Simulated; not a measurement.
## CaF2 (Fm-3m): refractive index against wavelength

The refractive index of CaF2 (Fm-3m) below the direct gap (7.56 eV on the mesh) is read from one computed spectrum, n = √(Re ε).

Symmetry: Fm-3m, No. 225, cubic system. Conventional cell: a = 5.462 Å, b = 5.462 Å, c = 5.462 Å, α = 90.00°, β = 90.00°, γ = 90.00°. Around Ca on site a lie 8 F at 2.37 Å. F on site c is surrounded by 4 Ca at 2.37 Å.

Method: PBE, independent particles, k-mesh 10×10×10 with interpolation inside its cells, Gaussian parameter 0.15 eV.

Launch of the response step: `dft run input.yaml --threads 4 --pin off --max-ram 8192MiB --backend cpu --events-out ev --progress --plain --runs-dir out`. The run took 7 s, on 4 threads of AMD EPYC 7R43 64-Core Processor (Zen 3), with other jobs on the host.

```tsv
wavelength (nm)	photon energy E (eV)	n
532	2.331	1.5541
450	2.755	1.5601
405	3.061	?
365	3.397	1.5719
308	4.025	1.5868
266	4.661	1.6064
248	4.999	1.6190
```

In the single-oscillator model n² − 1 = E₀E_d/(E₀² − E²), so 1/(n² − 1) = E₀/E_d − E²/(E₀E_d) is linear in E².

Working, on the rows shown:

| x = E² (eV²) | y = 1/(n² − 1) |
| --- | --- |
| 5.43137 | 0.706601 |
| 7.59115 | 0.697393 |
| 11.5384 | 0.67987 |
| 16.2043 | 0.65879 |
| 21.7255 | 0.632703 |
| 24.9936 | 0.616842 |

Means: x̄ = 14.581, ȳ = 0.66537. Σ(x − x̄)(y − ȳ) = -1.395, Σ(x − x̄)² = 303.9. Slope = -1.395 / 303.9 = -0.004588; intercept = ȳ − slope · x̄ = 0.73227. Turned back into n, the line misses the rows shown by at most 0.00063.

What does the fit predict for the withheld row, and how well does it do?

At x = 9.3718 the line gives y = 0.68927, that is 1.5655. The run gave 1.5653, so the interpolation is off by 0.00021, 0.3 % of the range in the table.

Refitted with all rows, the slope is -0.004593 and the intercept 0.73237. These give E₀ = √(intercept/−slope) = 12.63 eV and E_d = E₀/intercept = 17.2 eV; E₀ is 1.7 times the direct gap. The electronic limit at long wavelengths, without lattice vibrations, is n = √(1 + 1/intercept) = 1.538. Excitons are left out and so are local fields; PBE gaps are as a rule too small.

[Logs are printed without paths, hosts, clocks, repeated set-up lines and the standing remarks that a program may print on its own settings, such as how far it seeks lower states.]
